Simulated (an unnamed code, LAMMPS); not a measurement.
**Glassy 44SiO2-56MgO (mol %) (83 atoms): cost and accuracy of settings**

Aim: see how far forces, energy, pressure and gap of glassy 44SiO2-56MgO (mol %) (83 atoms) move when the settings change, and what each change costs. A setting counts as converged where the r.m.s. difference of forces stays under 1 % of the r.m.s. force.

Main program and level: unnamed code; Kohn-Sham DFT, PBE, PAW (set soft_2), plane waves.

## 1. Starting point

The cell holds 83 atoms: 15 Si, 19 Mg and 49 O. Its edges and angles: a = 10.007 Å, b = 10.007 Å, c = 10.007 Å, α = 90.0°, β = 90.0°, γ = 90.0°. 83 atoms (15 Si, 19 Mg, 49 O) placed at random at 2.56 g/cm³, melted at 4000 K for 10 ps at fixed volume with the Morse and Coulomb pair potential with partial charges (Pedone, Malavasi, Menziani, Cormack and Segre, J. Phys. Chem. B 110, 11780 (2006)). Quenched from 4000 K to 300 K at 30 K/ps and fixed volume, held 10 ps at zero pressure.

What the set-up can't give: The quench rate of 30 K/ps is orders of magnitude faster than experiment, which tends to freeze in extra defects. The starting topology of bonds comes from the classical model, and needn't be the one that DFT or experiment would give. Only the Γ point is sampled in the main run, in a cell whose shortest periodic width is 10 Å.

## 2. Making the structure

A classical potential supplies the starting structure, since it reaches far longer times than DFT.

This step: classical MD, Morse and Coulomb pair potential with partial charges (Pedone, Malavasi, Menziani, Cormack and Segre, J. Phys. Chem. B 110, 11780 (2006)) (LAMMPS 22 Jul 2025 - Update 4).

The input, in.lmp:

```
# melt-quench of Si15Mg19O49
units metal
atom_style charge
boundary p p p
region box block 0 10.2680 0 10.2680 0 10.2680
create_box 3 box
mass 1 28.0850   # Si
mass 2 24.3050   # Mg
mass 3 15.9990   # O
create_atoms 1 random 15 279241 NULL overlap 1.5 maxtry 2000
create_atoms 2 random 19 279248 NULL overlap 1.5 maxtry 2000
create_atoms 3 random 49 279255 NULL overlap 1.5 maxtry 2000
pair_style hybrid/overlay pedone 5.5 coul/long 8.0
pair_coeff * * coul/long
pair_coeff 1 3 pedone 0.340554 2.006700 2.100000 1   # Si-O
pair_coeff 2 3 pedone 0.038908 2.281000 2.586153 5   # Mg-O
pair_coeff 3 3 pedone 0.042395 1.379316 3.618701 22   # O-O
set type 1 charge 2.4
set type 2 charge 1.2
set type 3 charge -1.2
kspace_style pppm 1.0e-4
neigh_modify delay 0 every 1 check yes
thermo_style custom step time temp pe press density
thermo_modify norm yes
timestep 0.002
thermo 100
min_style cg
minimize 1e-4 1e-4 200 2000
reset_timestep 0
velocity all create 4000 279242 mom yes dist gaussian
fix lim all nve/limit 0.05
fix lan all langevin 4000 4000 0.2 279243 zero yes
thermo 500
run 1000 post no
# [... 7 lines left out ...]
fix md all nvt temp 4000 300 0.2
run 61667 post no
unfix md
thermo 1666
fix md all npt temp 300 300 0.2 iso 0 0 2
run 5000 post no
unfix md
write_dump all custom glass.dump id type xs ys zs modify sort id
```

Command:

```console
lmp -in in.lmp -log none -nocite
```

Numbers of over 12 decimals in the logs are rounded to 6 here.

The log of the run:

```text
LAMMPS (22 Jul 2025 - Update 4)
Created orthogonal box = (0 0 0) to (10.268 10.268 10.268)
Created 15 atoms
Created 19 atoms
Created 49 atoms
PPPM initialization ...
  G vector (1/distance) = 0.38784088
  grid = 12 12 12
  estimated relative force accuracy = 4.0498647e-05
   Step          Time           Temp          PotEng         Press         Density
         0   0              0             -3.1795196      492158.49      2.5570107
        88   0.176          0             -13.187138     -7914.5064      2.5570107
88 steps with 83 atoms
Minimization stats:
  Stopping criterion = energy tolerance
  Energy initial, next-to-last, final =
     -3.17951955044687  -13.1858206131331  -13.1871383600068
  Force two-norm initial, final = 233.28457 1.8759592
  Iterations, force evaluations = 88 124
   Step          Time           Temp          PotEng         Press         Density
         0   0              4000          -13.187138      33916.663      2.5570107
       500   1              2078.5658     -12.987616     -13005.684      2.5570107
      1000   2              1851.981      -12.980778     -5113.5792      2.5570107
1000 steps with 83 atoms
   Step          Time           Temp          PotEng         Press         Density
      1000   2              1851.981      -12.980778     -5113.5792      2.5570107
      1666   3.332          4371.7188     -12.626629      28893.575      2.5570107
      2499   4.998          3635.0337     -12.654652      77998.857      2.5570107
      3332   6.664          3617.6669     -12.72799       28609.907      2.5570107
      4165   8.33           4074.2763     -12.638111      51028.416      2.5570107
      4998   9.996          4155.3357     -12.667779      52288.408      2.5570107
      5831   11.662         4344.733      -12.626309      78331.573      2.5570107
[... 1 line left out ...]
5000 steps with 83 atoms
   Step          Time           Temp          PotEng         Press         Density
[... 12 lines left out ...]
61667 steps with 83 atoms
   Step          Time           Temp          PotEng         Press         Density
[... 1 line left out ...]
     68306   136.612        305.57509     -13.305149     -5415.0714      2.7321841
     69972   139.944        278.86709     -13.320556     -601.30335      2.7751249
     71638   143.276        289.22584     -13.314132      5422.6421      2.7694389
     72667   145.334        348.86638     -13.314467      8096.2984      2.7624426
5000 steps with 83 atoms
```

## 3. Plane-wave single point

This run is the reference for what follows, at a cutoff of 420 eV.

The input, input.yaml:

```yaml
crystal:
  lattice:
    - [10.00689, 0.0, 0.0]
    - [0.0, 10.00689, 0.0]
    - [0.0, 0.0, 10.00689]
  atoms:
    - { symbol: Si, position: [0.85841, 0.84181, 0.23096] }
    - { symbol: Si, position: [0.62051, 0.61112, 0.83889] }
    - { symbol: Si, position: [0.32356, 0.33228, 0.02718] }
    - { symbol: Si, position: [0.96035, 0.93886, 0.94175] }
    - { symbol: Si, position: [0.71667, 0.13994, 0.92161] }
    - { symbol: Si, position: [0.50792, 0.78834, 0.50161] }
    - { symbol: Si, position: [0.95442, 0.77135, 0.51095] }
    - { symbol: Si, position: [0.16786, 0.05633, 0.3795] }
    - { symbol: Si, position: [0.42773, 0.22933, 0.45618] }
    - { symbol: Si, position: [0.05352, 0.3608, 0.66863] }
    - { symbol: Si, position: [0.66976, 0.61064, 0.133] }
    - { symbol: Si, position: [0.07789, 0.28119, 0.17492] }
    - { symbol: Si, position: [0.17622, 0.62144, 0.99391] }
    - { symbol: Si, position: [0.71742, 0.57254, 0.54256] }
    - { symbol: Si, position: [0.80771, 0.29554, 0.4881] }
    - { symbol: Mg, position: [0.22698, 0.4788, 0.41592] }
    - { symbol: Mg, position: [0.95984, 0.07516, 0.63675] }
    - { symbol: Mg, position: [0.2213, 0.11701, 0.83464] }
    - { symbol: Mg, position: [0.32686, 0.56545, 0.69319] }
    - { symbol: Mg, position: [0.2453, 0.80608, 0.69655] }
    - { symbol: Mg, position: [0.48283, 0.03448, 0.69728] }
    - { symbol: Mg, position: [0.15024, 0.74185, 0.27497] }
    - { symbol: Mg, position: [0.85676, 0.12759, 0.19194] }
    - { symbol: Mg, position: [0.48282, 0.90768, 0.9176] }
    - { symbol: Mg, position: [0.00625, 0.64116, 0.7898] }
    - { symbol: Mg, position: [0.45249, 0.50936, 0.27263] }
    - { symbol: Mg, position: [0.63243, 0.29287, 0.218] }
    - { symbol: Mg, position: [0.55878, 0.0225, 0.23025] }
    - { symbol: Mg, position: [0.7018, 0.99916, 0.49326] }
    - { symbol: Mg, position: [0.3884, 0.78061, 0.21543] }
    - { symbol: Mg, position: [0.73788, 0.86112, 0.74172] }
    - { symbol: Mg, position: [0.89285, 0.42063, 0.95435] }
    - { symbol: Mg, position: [0.22781, 0.95837, 0.07806] }
    - { symbol: Mg, position: [0.53086, 0.30545, 0.77664] }
    - { symbol: O, position: [0.50165, 0.87089, 0.36395] }
    - { symbol: O, position: [0.51347, 0.65375, 0.13852] }
    - { symbol: O, position: [0.21582, 0.22893, 0.08879] }
    - { symbol: O, position: [0.80481, 0.26046, 0.33887] }
    - { symbol: O, position: [0.01728, 0.58439, 0.00432] }
    - { symbol: O, position: [0.30704, 0.63844, 0.33066] }
    - { symbol: O, position: [0.39182, 0.73299, 0.5928] }
    - { symbol: O, position: [0.70058, 0.56251, 0.97269] }
    - { symbol: O, position: [0.50399, 0.50941, 0.79283] }
    - { symbol: O, position: [0.46402, 0.20957, 0.61068] }
    - { symbol: O, position: [0.25674, 0.48029, 0.01756] }
    - { symbol: O, position: [0.92414, 0.80941, 0.85593] }
    - { symbol: O, position: [0.77668, 0.95396, 0.3065] }
    - { symbol: O, position: [0.07821, 0.73286, 0.5899] }
    - { symbol: O, position: [0.20777, 0.7432, 0.09119] }
    - { symbol: O, position: [0.42529, 0.95194, 0.09581] }
    - { symbol: O, position: [0.1208, 0.40557, 0.26002] }
    - { symbol: O, position: [0.5459, 0.15791, 0.37215] }
    - { symbol: O, position: [0.9719, 0.45177, 0.77028] }
    - { symbol: O, position: [0.60356, 0.65894, 0.47204] }
    - { symbol: O, position: [0.60111, 0.05302, 0.85106] }
    - { symbol: O, position: [0.8603, 0.87843, 0.58398] }
    - { symbol: O, position: [0.96745, 0.79131, 0.33833] }
    - { symbol: O, position: [0.09994, 0.98723, 0.92466] }
    - { symbol: O, position: [0.70938, 0.62296, 0.70787] }
    - { symbol: O, position: [0.70978, 0.41963, 0.53441] }
    - { symbol: O, position: [0.68491, 0.13865, 0.08114] }
    - { symbol: O, position: [0.92908, 0.91991, 0.09996] }
    - { symbol: O, position: [0.33997, 0.95214, 0.78139] }
    - { symbol: O, position: [0.58686, 0.7596, 0.86671] }
    - { symbol: O, position: [0.85405, 0.6426, 0.49595] }
    - { symbol: O, position: [0.1904, 0.42899, 0.62127] }
    - { symbol: O, position: [0.09239, 0.00572, 0.5059] }
    - { symbol: O, position: [0.44507, 0.34085, 0.12501] }
    - { symbol: O, position: [0.7201, 0.28671, 0.86713] }
    - { symbol: O, position: [0.07721, 0.21078, 0.73206] }
    - { symbol: O, position: [0.36563, 0.26466, 0.89233] }
    - { symbol: O, position: [0.84572, 0.04534, 0.9006] }
    - { symbol: O, position: [0.05781, 0.14089, 0.27653] }
    - { symbol: O, position: [0.95948, 0.34226, 0.54099] }
    - { symbol: O, position: [0.58766, 0.89566, 0.60129] }
    - { symbol: O, position: [0.78974, 0.15637, 0.57647] }
    - { symbol: O, position: [0.19776, 0.66706, 0.83897] }
    - { symbol: O, position: [0.67202, 0.49041, 0.22509] }
    - { symbol: O, position: [0.40947, 0.37904, 0.41197] }
    - { symbol: O, position: [0.95218, 0.29147, 0.08442] }
    - { symbol: O, position: [0.20919, 0.94332, 0.27774] }
    - { symbol: O, position: [0.76205, 0.7334, 0.1774] }
    - { symbol: O, position: [0.28675, 0.14852, 0.41824] }
kpoints:
  mp_grid: { grid: [1, 1, 1] }
hamiltonian:
  xc: pbe
scf:
  occupations: { method: fixed }
output:
  forces: true
  stress: true
  populations: intrinsic
  dos:
    method: { smearing: { sigma: 0.08 } }
    de: 0.1
    projected: { site_lists: { Mg: [Mg], O: [O], Si: [Si] } }
  eigenvalues: true
  bader: true
  write_density: true
  write_potential: true
  volumetric_format: npy
  elf: true
```

Command:

```console
dft run input.yaml --threads 4 --pin off --max-ram 8192MiB --backend cpu --events-out ev --progress --plain --runs-dir out
```

The log of the run:

```text
Engine: dft, aarch64-unknown-linux-gnu
Pseudopotentials: kind: paw
Pseudopotential: Si, paw, valence charge 4, recommended cutoff 420 eV (normal), Si.paw
Pseudopotential: Mg, paw, valence charge 10, recommended cutoff 420 eV (normal), Mg.paw
Pseudopotential: O, paw, valence charge 6, recommended cutoff 420 eV (normal), O.paw
[... 5 lines on functional and potentials left out ...]
Crystal: 83 atoms, lattice volume = 1002.068 Å³
Basis set: ecut = 420 eV, 19549 PW (Γ), exchange–correlation on 144×144×144 points (8 copies of the dense FFT grid, shifted against one another)
Bands: 355, of which v1, the nominal top of the filled ones, is band 272 counted from 1 (271 counted from 0)
Symmetry: 1 space group operations
Space group: P1 (ITA 1), of the structure as read, at distance tolerance 1.0e-4 Å
k-points: 1
[... 7 lines on functional and potentials left out ...]
Initial density: superposition of atomic densities (neutral atoms: chi_scale 0, normalization atom), corrected by the library's trained network
Initial wavefunctions: pseudopotential atomic-orbital guess
Functional: x = pbe(κ = 0.804, μ = 0.219515), c = pbe(β = 0.066725)
SCF iter   1: F=—  HF=-73987.779873 eV  |F-HF|=—  |Δ(HF+E_count)|=         —  Δρ=1.98e-3  dr2=6.47e-2  ethr=1.77e-3  ⟨swp⟩=5.0  Hψ=1214  notcnv=0  defer=79
preconditioner: auto → Resta (q_TF=auto, 2.464 Å⁻¹)  ε∞=3.2  [insulator: Δε(μ)=3.225 eV  Ē_g=15.613 eV  n_scr=250 (ndim 8)  ℏωp=23.2 eV  f_vac=0.086  ε∞_Penn≈3.2]
SCF iter   2: F=—  HF=-73987.770284 eV  |F-HF|=—  |Δ(HF+E_count)|=   9.59e-3  Δρ=1.11e-3  dr2=1.80e-2  ethr=1.19e-5  ⟨swp⟩=3.0  Hψ=610  notcnv=0  defer=81
SCF iter   3: F=—  HF=-73987.769951 eV  |F-HF|=—  |Δ(HF+E_count)|=   3.33e-4  Δρ=5.33e-4  dr2=4.63e-3  ethr=3.32e-6  ⟨swp⟩=3.0  Hψ=463  notcnv=0  defer=81
SCF iter   4: F=—  HF=-73987.769568 eV  |F-HF|=—  |Δ(HF+E_count)|=   3.83e-4  Δρ=1.78e-4  dr2=3.56e-4  ethr=8.51e-7  ⟨swp⟩=3.0  Hψ=430  notcnv=0  defer=81
SCF iter   5: F=—  HF=-73987.769608 eV  |F-HF|=—  |Δ(HF+E_count)|=   3.96e-5  Δρ=1.08e-4  dr2=9.92e-5  ethr=6.54e-8  ⟨swp⟩=2.0  Hψ=530  notcnv=0  defer=81
SCF iter   6: F=—  HF=-73987.770825 eV  |F-HF|=—  |Δ(HF+E_count)|=   1.22e-3  Δρ=4.27e-5  dr2=1.64e-5  ethr=1.82e-8  ⟨swp⟩=2.0  Hψ=621  notcnv=0  defer=78
SCF iter   7: F=—  HF=-73987.770826 eV  |F-HF|=—  |Δ(HF+E_count)|=   7.50e-7  Δρ=1.27e-5  dr2=1.71e-6  ethr=3.02e-9  ⟨swp⟩=2.0  Hψ=430  notcnv=0  defer=78
SCF iter   8: F=—  HF=-73987.770827 eV  |F-HF|=—  |Δ(HF+E_count)|=   1.12e-6  Δρ=7.10e-6  dr2=4.10e-7  ethr=3.15e-10  ⟨swp⟩=2.0  Hψ=472  notcnv=0  defer=78
SCF iter   9: F=-73987.770827 eV  HF=-73987.770827 eV  |F-HF|=1.01e-8  |Δ(HF+E_count)|=   2.65e-8  Δρ=2.05e-6  dr2=4.00e-8  ethr=1.84e-11  ⟨swp⟩=21.0  Hψ=3186  notcnv=0
SCF 1 converged in 9 iterations: F = -73987.770827 eV  dr2 = 4.00e-8
  greatest PAW one-centre occupation: 1.000 electrons in one spin orbital (limit 2), on the Mg atom at site 20 (counted from 0), in its partial waves of l = 0
SCF converged after 9 iterations
Free energy (F): -73987.770827 eV
Harris-Foulkes:  -73987.770827 eV  (|F-HF|=1.01e-8)
Internal energy: -73987.770827 eV  (E = F + TS)
E sigma→0 (E₀):  -73987.770827 eV
Fermi energy:    5.102874 eV
--- Per-component energies (eV) ---
  E_band       = -7482.753001
  E_kinetic    = 10893.854471
  E_local      = -53976.080678  (includes V_loc(G=0)·N_el)
  E_nonlocal   = 4533.184137
  E_hartree    = 19766.696952
  E_xc         = -5059.109423
  E_vxc        = -6110.788418  (∫ρ·V_xc dr)
  E_paw        = -21030.017007  (= ΣΔE_a)
  E_vpaw       = -2356.433621  (= ΣTr[D̂ρ^β])
  E_aug_tail   = 0.124518  (compensation charges beyond the density's cutoff)
  E_ewald      = -29116.423798
  E_smearing   = -0.000000  (= −TS)
  E_closure    = -0.000000  (closes the sum)
  Σ components = -73987.770827   (vs F -73987.770827, Δ=0.00e0)
--- Forces (eV/Å), atoms counted from 1 ---
  atom   1  Si     0.11984707     1.26461689    -0.98404330
  atom   2  Si    -1.28255169    -1.97883545     0.68034934
  atom   3  Si     0.57784176     1.34337306     1.21044808
  atom   4  Si    -4.77826880    -2.99857795     0.27433742
  atom   5  Si    -0.70625016     0.06673683     1.02860194
  atom   6  Si     0.92629060    -0.01343911    -0.80933784
  atom   7  Si    -3.36571991     0.39024538    -2.17713651
  atom   8  Si    -2.24104217     1.00519775    -1.49761614
  atom   9  Si    -1.22820454    -1.27848279    -0.95227315
  atom  10  Si    -0.01417247    -1.12097065     0.68995605
  atom  11  Si    -2.30931380     1.56137443    -2.71605085
  atom  12  Si     3.42512736    -0.59401359     2.62965562
  atom  13  Si    -1.81205798    -3.04841719     0.37118723
  atom  14  Si     0.96762896     3.83286754     2.25579985
[...]
atom  82  O     -0.01538699    -0.91253727    -0.77063672
  atom  83  O      2.51109273     1.86029035     0.97960450
  max |Σ_I F_I| component: 6.32e-5 eV/Å
--- Stress (GPa, compression-positive) ---
        6.923598      -0.398972      -1.588036
       -0.398971       5.704959      -0.750194
       -1.588036      -0.750193       4.423737
  P = ⅓ Tr σ = 5.6841 GPa (56.841 kbar)
--- Band table (eV) ---
  k-point 0: bands = ["-69.7408", "-69.6957", "-69.1004", "-69.0236", [... 339 levels ...], "15.3713", "15.4099", "15.4778", "15.5006", "15.5552", "15.5959", "15.6527", "15.7075", "15.7677", "15.8635", "15.9347", "15.9508"]
--- intrinsic populations: 83 sites ---
  site symbol       q [e]
     0     Si      2.2910
     1     Si      2.3314
     2     Si      2.3447
[...]
82      O      6.9128
  spilling = 0.000000 (of n_electrons = 544.000000)
--- Bader charges: 83 sites ---
  site symbol  charge [e]  shift [e]
     0     Si      3.2971     0.0105
     1     Si      3.2904     0.0105
     2     Si      3.2935     0.0107
[...]
82      O     -1.6831     0.0050
  estimated error of the sums over rays = 5.8e-4 e
```

The job ended after 11 min (4 threads of Arm Neoverse N1, shared host; peak memory 1.3 GiB; 23 min of CPU time).

In the SCF lines HF is the Harris–Foulkes energy and dr2 the Hartree energy of the density residual, in eV; the loop may stop once dr2 is under the threshold and the program's other checks hold. Hψ counts applications of the Hamiltonian.

Numbers from this run:

- free energy: -73987.7708 eV
- free energy per atom: -891.4189 eV/atom
- SCF cycles: 9
- pressure: 5.684 GPa
- r.m.s. force component: 1.457 eV/Å
- longest force: 6.312 eV/Å
- Fermi energy: 5.103 eV
- gap (highest filled to lowest empty level): 3.148 eV

The r.m.s. force component of 1.5 eV/Å and the pressure of 5.7 GPa set the scale for the differences below.

## 4. K-mesh 2×2×2

A denser mesh tests the sampling of the Brillouin zone.

input.yaml, the sections that differ from step 3:

```yaml
kpoints:
  mp_grid: { grid: [2, 2, 2] }
output:
  forces: true
  stress: true
  populations: true
  dos:
    method: { smearing: { sigma: 0.1 } }
    de: 0.1
    projected: { site_lists: { Mg: [Mg], O: [O], Si: [Si] } }
  eigenvalues: true
# crystal, hamiltonian, scf: as in step 3
```

The log of the run:

```text
[...]
Crystal: 83 atoms, lattice volume = 1002.068 Å³
Basis set: ecut = 420 eV, 19549 PW (Γ), exchange–correlation on 144×144×144 points (8 copies of the dense FFT grid, shifted against one another)
Bands: 355, of which v1, the nominal top of the filled ones, is band 272 counted from 1 (271 counted from 0)
Symmetry: 1 space group operations
[...]
k-points: 8
[...]
SCF iter   1: F=—  HF=-73987.931130 eV  |F-HF|=—  |Δ(HF+E_count)|=         —  Δρ=1.97e-3  dr2=6.38e-2  ethr=1.77e-3  ⟨swp⟩=5.0  Hψ=9707  notcnv=0  defer=643
[...]
SCF iter   8: F=—  HF=-73987.921649 eV  |F-HF|=—  |Δ(HF+E_count)|=   1.13e-6  Δρ=6.91e-6  dr2=3.93e-7  ethr=3.03e-10  ⟨swp⟩=2.0  Hψ=3779  notcnv=0  defer=622
SCF iter   9: F=-73987.921649 eV  HF=-73987.921649 eV  |F-HF|=1.03e-8  |Δ(HF+E_count)|=   3.84e-8  Δρ=2.04e-6  dr2=3.96e-8  ethr=1.84e-11  ⟨swp⟩=15.4  Hψ=17125  notcnv=0
SCF 1 converged in 9 iterations: F = -73987.921649 eV  dr2 = 3.96e-8
[...]
SCF converged after 9 iterations
Free energy (F): -73987.921649 eV
[...]
Internal energy: -73987.921649 eV  (E = F + TS)
E sigma→0 (E₀):  -73987.921649 eV
Fermi energy:    5.100002 eV
[...]
Σ components = -73987.921649   (vs F -73987.921649, Δ=0.00e0)
--- Forces (eV/Å), atoms counted from 1 ---
  atom   1  Si     0.12644504     1.26776616    -0.98862736
  atom   2  Si    -1.27886409    -1.98781072     0.67850444
  atom   3  Si     0.57036173     1.34179407     1.20232646
  atom   4  Si    -4.77764650    -2.99356689     0.27361099
[...]
atom  83  O      2.51439242     1.86057786     0.97099236
  max |Σ_I F_I| component: 6.72e-5 eV/Å
--- Stress (GPa, compression-positive) ---
        6.932531      -0.392250      -1.586485
       -0.392250       5.728722      -0.754132
       -1.586484      -0.754131       4.451140
  P = ⅓ Tr σ = 5.7041 GPa (57.041 kbar)
--- Band table (eV; the first three rows and the last of 8) ---
[...]
--- Löwdin populations: 83 sites ---
  site symbol       q [e]
     0     Si      2.2746
     1     Si      2.3163
     2     Si      2.3273
[...]
82      O      6.8177
  spilling = 0.010366 (of n_electrons = 544.000000)
```

Run time: 6.7 min. Hardware: 4 threads; peak memory 6.2 GiB; 15 min of CPU time.

Forces differ from the reference by 5.5 meV/Å r.m.s., 0.38 % of their size, within a tolerance of 1 %; the energy by -1.8 meV/atom and the pressure by +0.02 GPa.

(Part 1 of 3 ends here.)

[Logs are printed without paths, hosts, clocks, repeated set-up lines and the standing remarks that a program may print on its own settings, such as how far it seeks lower states.]

[Hosts, paths, dates, database ids (printed as entryN), source tags and the programs' standing remarks are cut or masked in the printed files.]
